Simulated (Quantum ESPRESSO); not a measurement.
# The (111) face of bcc Be (18-atom slab): surface electronic structure

Wanted: the bands by layer, the work function or ionisation potential, and valence spectra of the (111) face of bcc Be (18-atom slab).

Calculated with Quantum ESPRESSO 7.5; DFT, PBEsol, plane waves, ultrasoft GBRV pseudopotentials, scalar-relativistic.

This is not the structure that Be takes at ambient pressure and room temperature (hexagonal, No. 194); it is a model or a phase of other conditions.

**1. Starting point**

The structure is cubic, space group Im-3m (No. 229). The conventional cell has a = 2.506 Å, b = 2.506 Å, c = 2.506 Å, α = 90.00°, β = 90.00°, γ = 90.00°. Nearest to Be lie 8 Be at 2.17 Å.

**2. The crystal that the slab is cut from**

The crystal itself, as given and without relaxation, is the reference for what the surface changes.

The input, scf.in:

```
&control
  calculation = 'scf'
  prefix = 'pes'
  outdir = './tmp'
  pseudo_dir = './pp'
  tprnfor = .true.
  tstress = .true.
/
&system
  ibrav = 0
  nat = 1
  ntyp = 1
  ecutwfc = 40.0
  ecutrho = 200.0
  occupations = 'smearing'
  nbnd = 6
  smearing = 'fd'
  degauss = 0.00367
/
&electrons
  conv_thr = 1e-09
  mixing_beta = 0.5
  electron_maxstep = 120
/
ATOMIC_SPECIES
Be 9.0122 be_pbesol_v1.4.uspp.F.UPF
CELL_PARAMETERS angstrom
 -1.253120951 1.253120951 1.253120951
 1.253120951 -1.253120951 1.253120951
 1.253120951 1.253120951 -1.253120951
ATOMIC_POSITIONS crystal
Be 0.000000000 0.000000000 0.000000000
K_POINTS automatic
12 12 12 0 0 0
```

Started as:

```console
OMP_NUM_THREADS=1 mpirun -n 8 pw.x -nk 8 -in scf.in > scf.out
```

The program printed:

```text
Program PWSCF v.7.5 starts

     This program is part of the open-source Quantum ESPRESSO suite
     for quantum simulation of materials; please cite
         "P. Giannozzi et al., J. Phys.:Condens. Matter 21 395502 (2009);
         "P. Giannozzi et al., J. Phys.:Condens. Matter 29 465901 (2017);
         "P. Giannozzi et al., J. Chem. Phys. 152 154105 (2020);
          URL
     in publications or presentations arising from this work. More details at

     Parallel version (MPI & OpenMP), running on       8 processor cores
     Number of MPI processes:                 8
     Threads/MPI process:                     1

     MPI processes distributed on     1 nodes
     313199 MiB available memory on the printing compute node when the environment starts

     Current dimensions of program PWSCF are:
     Max number of different atomic species (ntypx) = 10
     Max number of k-points (npk) =  40000
     Max angular momentum in pseudopotentials (lmaxx) =  4
     Message from routine setup:
     using ibrav=0 with symmetry is DISCOURAGED, use correct ibrav instead

     K-points division:     npool     =       8
     Subspace diagonalization in iterative solution of the eigenvalue problem:
     a serial algorithm will be used

     G-vector sticks info
     --------------------
     sticks:   dense  smooth     PW     G-vecs:    dense   smooth      PW
     Sum         249     205     95                 2491     1865     603

     Using Slab Decomposition

     bravais-lattice index     =            0
     lattice parameter (alat)  =       4.1016  a.u.
     unit-cell volume          =      53.1172 (a.u.)^3
     number of atoms/cell      =            1
     number of atomic types    =            1
     number of electrons       =         4.00
     number of Kohn-Sham states=            6
     kinetic-energy cutoff     =      40.0000  Ry
     charge density cutoff     =     200.0000  Ry
     scf convergence threshold =      1.0E-09
     mixing beta               =       0.5000
     number of iterations used =            8  plain     mixing
     Exchange-correlation= SLA  PW   PSX  PSC
                           (   1   4  10   8   0   0   0)

     celldm(1)=   4.101592  celldm(2)=   0.000000  celldm(3)=   0.000000
     celldm(4)=   0.000000  celldm(5)=   0.000000  celldm(6)=   0.000000

     crystal axes: (cart. coord. in units of alat)
               a(1) = (  -0.577350   0.577350   0.577350 )
               a(2) = (   0.577350  -0.577350   0.577350 )
               a(3) = (   0.577350   0.577350  -0.577350 )

     reciprocal axes: (cart. coord. in units 2 pi/alat)
               b(1) = ( -0.000000  0.866025  0.866025 )
               b(2) = (  0.866025 -0.000000  0.866025 )
               b(3) = (  0.866025  0.866025  0.000000 )

     PseudoPot. # 1 for Be read from file:
     ./pp/be_pbesol_v1.4.uspp.F.UPF
     Pseudo is Ultrasoft, Zval =  4.0
     Generated by new atomic code, or converted to UPF format
     Using radial grid of  769 points,  6 beta functions with:
                l(1) =   0
                l(2) =   0
                l(3) =   0
                l(4) =   1
                l(5) =   1
                l(6) =   2
     Q(r) pseudized with 10 coefficients,  rinner =    1.000   1.000   1.000
                                                       1.000   1.000

     atomic species   valence    mass     pseudopotential
     Be                4.00     9.01220     Be( 1.00)

     48 Sym. Ops., with inversion, found

   Cartesian axes

     site n.     atom                  positions (alat units)
         1        Be     tau(   1) = (   0.0000000   0.0000000   0.0000000  )

     number of k points=    72  Fermi-Dirac smearing, width (Ry)=  0.0037
                       cart. coord. in units 2pi/alat
        k(    1) = (   0.0000000   0.0000000   0.0000000), wk =   0.0011574
        k(    2) = (   0.0721688   0.0721688   0.0000000), wk =   0.0138889
        k(    3) = (   0.1443376   0.1443376   0.0000000), wk =   0.0138889
        k(    4) = (   0.2165064   0.2165064   0.0000000), wk =   0.0138889
        k(    5) = (   0.2886751   0.2886751   0.0000000), wk =   0.0138889
        k(    6) = (   0.3608439   0.3608439   0.0000000), wk =   0.0138889
        k(    7) = (  -0.4330127  -0.4330127   0.0000000), wk =   0.0069444
        k(    8) = (   0.1443376   0.0721688   0.0721688), wk =   0.0277778
        k(    9) = (   0.2165064   0.1443376   0.0721688), wk =   0.0555556
        k(   10) = (   0.2886751   0.2165064   0.0721688), wk =   0.0555556
        k(   11) = (   0.3608439   0.2886751   0.0721688), wk =   0.0555556
        k(   12) = (   0.4330127   0.3608439   0.0721688), wk =   0.0555556
        k(   13) = (   0.2886751   0.1443376   0.1443376), wk =   0.0277778
        k(   14) = (   0.3608439   0.2165064   0.1443376), wk =   0.0555556
        k(   15) = (   0.4330127   0.2886751   0.1443376), wk =   0.0555556
        k(   16) = (   0.5051815   0.3608439   0.1443376), wk =   0.0277778
[...]
k(   65) = (  -0.7216878  -0.1443376  -0.1443376), wk =   0.0092593
        k(   66) = (  -0.0000000  -0.0000000   0.5773503), wk =   0.0069444
        k(   67) = (   0.0000000  -0.0721688   0.6495191), wk =   0.0277778
        k(   68) = (  -0.8660254  -0.1443376  -0.1443376), wk =   0.0138889
        k(   69) = (  -0.7938566  -0.0721688  -0.1443376), wk =   0.0277778
        k(   70) = (   0.0000000   0.0000000   0.7216878), wk =   0.0069444
        k(   71) = (  -0.8660254  -0.0721688  -0.0721688), wk =   0.0138889
        k(   72) = (  -0.8660254  -0.8660254  -0.8660254), wk =   0.0011574

     Dense  grid:     2491 G-vectors     FFT dimensions: (  20,  20,  20)

     Smooth grid:     1865 G-vectors     FFT dimensions: (  18,  18,  18)

     Estimated max dynamical RAM per process >       3.63 MB

     Estimated total dynamical RAM >      24.78 MB

     Initial potential from superposition of free atoms

     starting charge       3.9998, renormalised to       4.0000
     Starting wfcs are    5 randomized atomic wfcs +    1 random wfcs

     total cpu time spent up to now is        0.2 secs

     per-process dynamical memory:     8.5 Mb

     Self-consistent Calculation

     iteration #  1     ecut=    40.00 Ry     beta= 0.50
     Davidson diagonalization with overlap
     ethr =  1.00E-02,  avg # of iterations =  4.5

     Threshold (ethr) on eigenvalues was too large:
     Diagonalizing with lowered threshold

     Davidson diagonalization with overlap
     ethr =  9.60E-06,  avg # of iterations =  4.0

     total cpu time spent up to now is        0.2 secs

[...]
total cpu time spent up to now is        0.3 secs

     total energy              =     -28.09132685 Ry
     estimated scf accuracy    <          1.1E-09 Ry

     iteration #  5     ecut=    40.00 Ry     beta= 0.50
     Davidson diagonalization with overlap
     ethr =  2.68E-11,  avg # of iterations =  2.3

     total cpu time spent up to now is        0.3 secs

     End of self-consistent calculation

          k = 0.0000 0.0000 0.0000 (   225 PWs)   bands (ev):

   -90.2670  -2.6047  29.0026  29.0026  29.0026  40.3210

          k = 0.0722 0.0722 0.0000 (   219 PWs)   bands (ev):

   -90.2647  -2.3620  27.7752  28.0813  28.7166  37.6765

          k = 0.1443 0.1443 0.0000 (   225 PWs)   bands (ev):

   -90.2598  -1.6339  24.2492  26.2293  27.9309  35.2054

          k = 0.2165 0.2165 0.0000 (   227 PWs)   bands (ev):

   -90.2527  -0.4237  19.7530  24.4257  26.9001  32.9330

          k = 0.2887 0.2887 0.0000 (   221 PWs)   bands (ev):

   -90.2451   1.2372  15.4122  23.0297  25.9482  31.2951

          k = 0.3608 0.3608 0.0000 (   232 PWs)   bands (ev):

   -90.2406   3.1756  11.7848  22.1628  25.3018  30.3088

          k =-0.4330-0.4330 0.0000 (   234 PWs)   bands (ev):

   -90.2389   4.3832  10.0042  21.8698  25.0755  29.9797

          k = 0.1443 0.0722 0.0722 (   223 PWs)   bands (ev):

   -90.2613  -1.8764  26.0135  26.2383  27.7808  35.8634

          k = 0.2165 0.1443 0.0722 (   222 PWs)   bands (ev):

   -90.2550  -0.9048  22.0793  24.2410  26.4922  35.0245

          k = 0.2887 0.2165 0.0722 (   227 PWs)   bands (ev):

   -90.2482   0.5423  17.5950  22.6921  25.2350  33.8433

          k = 0.3608 0.2887 0.0722 (   228 PWs)   bands (ev):

   -90.2420   2.3962  13.5417  21.6074  24.2782  32.8669

          k = 0.4330 0.3608 0.0722 (   227 PWs)   bands (ev):

   -90.2385   4.2459  10.5574  21.0524  23.7710  32.3450

          k = 0.2887 0.1443 0.1443 (   224 PWs)   bands (ev):

   -90.2489   0.3112  19.4105  21.1316  25.0138  35.0608

          k = 0.3608 0.2165 0.1443 (   229 PWs)   bands (ev):

   -90.2431   1.9939  15.5222  19.4720  23.9176  35.4302

          k = 0.4330 0.2887 0.1443 (   230 PWs)   bands (ev):

   -90.2388   4.0076  11.9335  18.5986  23.2199  35.4186

          k = 0.5052 0.3608 0.1443 (   227 PWs)   bands (ev):

   -90.2370   5.3518  10.0438  18.3123  22.9805  35.3404

          k = 0.4330 0.2165 0.2165 (   224 PWs)   bands (ev):

[...]
k =-0.0000-0.0000 0.1443 (   221 PWs)   bands (ev):

[...]
k = 0.0000-0.0722 0.2165 (   221 PWs)   bands (ev):

[...]
k = 0.0000-0.1443 0.2887 (   222 PWs)   bands (ev):

[...]
k = 0.0722-0.0722 0.2887 (   222 PWs)   bands (ev):

[...]
k =-0.0000-0.2165 0.3608 (   229 PWs)   bands (ev):

[...]
k = 0.0722-0.1443 0.3608 (   229 PWs)   bands (ev):

[...]
k = 0.0000-0.2887 0.4330 (   228 PWs)   bands (ev):

[...]
k = 0.0722-0.2165 0.4330 (   227 PWs)   bands (ev):

[...]
k = 0.1443-0.1443 0.4330 (   227 PWs)   bands (ev):

[...]
k =-0.8660-0.3608-0.3608 (   228 PWs)   bands (ev):

[...]
k =-0.7939-0.2887-0.3608 (   226 PWs)   bands (ev):

[...]
k =-0.7217-0.2165-0.3608 (   225 PWs)   bands (ev):

[...]
k =-0.7217-0.2887-0.2887 (   225 PWs)   bands (ev):

[...]
k =-0.6495-0.2165-0.2887 (   225 PWs)   bands (ev):

[...]
k = 0.2887 0.2887 0.2887 (   234 PWs)   bands (ev):

[...]
k = 0.3608 0.3608 0.2887 (   228 PWs)   bands (ev):

[...]
k = 0.4330 0.4330 0.2887 (   228 PWs)   bands (ev):

[...]
k = 0.0000 0.0000 0.2887 (   213 PWs)   bands (ev):

[...]
k = 0.4330 0.3608 0.3608 (   228 PWs)   bands (ev):

[...]
k = 0.0000-0.0722 0.3608 (   225 PWs)   bands (ev):

[...]
k =-0.0000-0.1443 0.4330 (   228 PWs)   bands (ev):

[...]
k = 0.0722-0.0722 0.4330 (   229 PWs)   bands (ev):

[...]
k = 0.0000-0.2165 0.5052 (   225 PWs)   bands (ev):

[...]
k = 0.0722-0.1443 0.5052 (   227 PWs)   bands (ev):

[...]
k =-0.8660-0.2887-0.2887 (   226 PWs)   bands (ev):

[...]
k =-0.7939-0.2165-0.2887 (   228 PWs)   bands (ev):

[...]
k =-0.7217-0.1443-0.2887 (   227 PWs)   bands (ev):

[...]
k =-0.7217-0.2165-0.2165 (   230 PWs)   bands (ev):

[...]
k = 0.4330 0.4330 0.4330 (   216 PWs)   bands (ev):

[...]
k = 0.0000 0.0000 0.4330 (   233 PWs)   bands (ev):

[...]
k =-0.0000-0.0722 0.5052 (   232 PWs)   bands (ev):

[...]
k = 0.0000-0.1443 0.5774 (   227 PWs)   bands (ev):

[...]
k = 0.0722-0.0722 0.5774 (   227 PWs)   bands (ev):

[...]
k =-0.8660-0.2165-0.2165 (   232 PWs)   bands (ev):

[...]
k =-0.7939-0.1443-0.2165 (   230 PWs)   bands (ev):

[...]
k =-0.7217-0.1443-0.1443 (   224 PWs)   bands (ev):

[...]
k =-0.0000-0.0000 0.5774 (   233 PWs)   bands (ev):

[...]
k = 0.0000-0.0722 0.6495 (   228 PWs)   bands (ev):

[...]
k =-0.8660-0.1443-0.1443 (   234 PWs)   bands (ev):

   -90.2243   9.3784  11.8967  14.8078  22.7739  26.1830

          k =-0.7939-0.0722-0.1443 (   234 PWs)   bands (ev):

   -90.2232   9.9404  12.5405  14.1626  22.3635  24.6609

          k = 0.0000 0.0000 0.7217 (   236 PWs)   bands (ev):

   -90.2222   9.8920  14.1934  14.1934  20.0656  23.8429

          k =-0.8660-0.0722-0.0722 (   236 PWs)   bands (ev):

   -90.2209  11.9078  12.9669  13.8831  20.4786  21.7138

          k =-0.8660-0.8660-0.8660 (   236 PWs)   bands (ev):

   -90.2197  13.5727  13.5727  13.5727  19.4013  28.0132

     the Fermi energy is     9.8345 ev

!    total energy              =     -28.09132685 Ry
     estimated scf accuracy    <          1.5E-10 Ry
     smearing contrib. (-TS)   =      -0.00015919 Ry
     internal energy E=F+TS    =     -28.09116766 Ry

     The total energy is F=E-TS. E is the sum of the following terms:
     one-electron contribution =     -15.38713642 Ry
     hartree contribution      =       4.56335061 Ry
     xc contribution           =      -4.97296180 Ry
     ewald contribution        =     -12.29442006 Ry

     convergence has been achieved in   5 iterations

     Forces acting on atoms (cartesian axes, Ry/au):

     atom    1 type  1   force =     0.00000000    0.00000000    0.00000000

     Total force =     0.000000     Total SCF correction =     0.000000

     Computing stress (Cartesian axis) and pressure

          total   stress  (Ry/bohr**3)                   (kbar)     P=      -19.19
  -0.00013042  -0.00000000   0.00000000          -19.19       -0.00        0.00
  -0.00000000  -0.00013042   0.00000000           -0.00      -19.19        0.00
   0.00000000   0.00000000  -0.00013042            0.00        0.00      -19.19

     XML data file, charge density, pseudopotentials, collected wavefunctions

     Called by init_run:

     Called by electrons:

     Called by c_bands:

     Called by *egterg:

     Called by h_psi:
                                        0.00s GPU  (     224 calls)

     General routines

     Parallel routines

=------------------------------------------------------------------------------=
   JOB DONE.
=------------------------------------------------------------------------------=
```

It took 0.87 s on 8 MPI ranks of Arm Neoverse V2, shared host.

Numbers from this step:

```yaml
free_energy: -382.2020 eV
fermi_energy: 9.835 eV
pressure: -1.919 GPa
```

The run ends at a pressure of -1.92 GPa.

(Part 1 of 4 ends here.)

[Logs are printed without paths, hosts, clocks, repeated set-up lines and the standing remarks that a program may print on its own settings, such as how far it seeks lower states.]

[Hosts, paths, dates, database ids (printed as entryN), source tags and the programs' standing remarks are cut or masked in the printed files.]

[Maps of the electrostatic potential energy from the unnamed code leave out the sawtooth potential of an applied field or a dipole correction, so their vacuum need not be flat; work functions include it.]
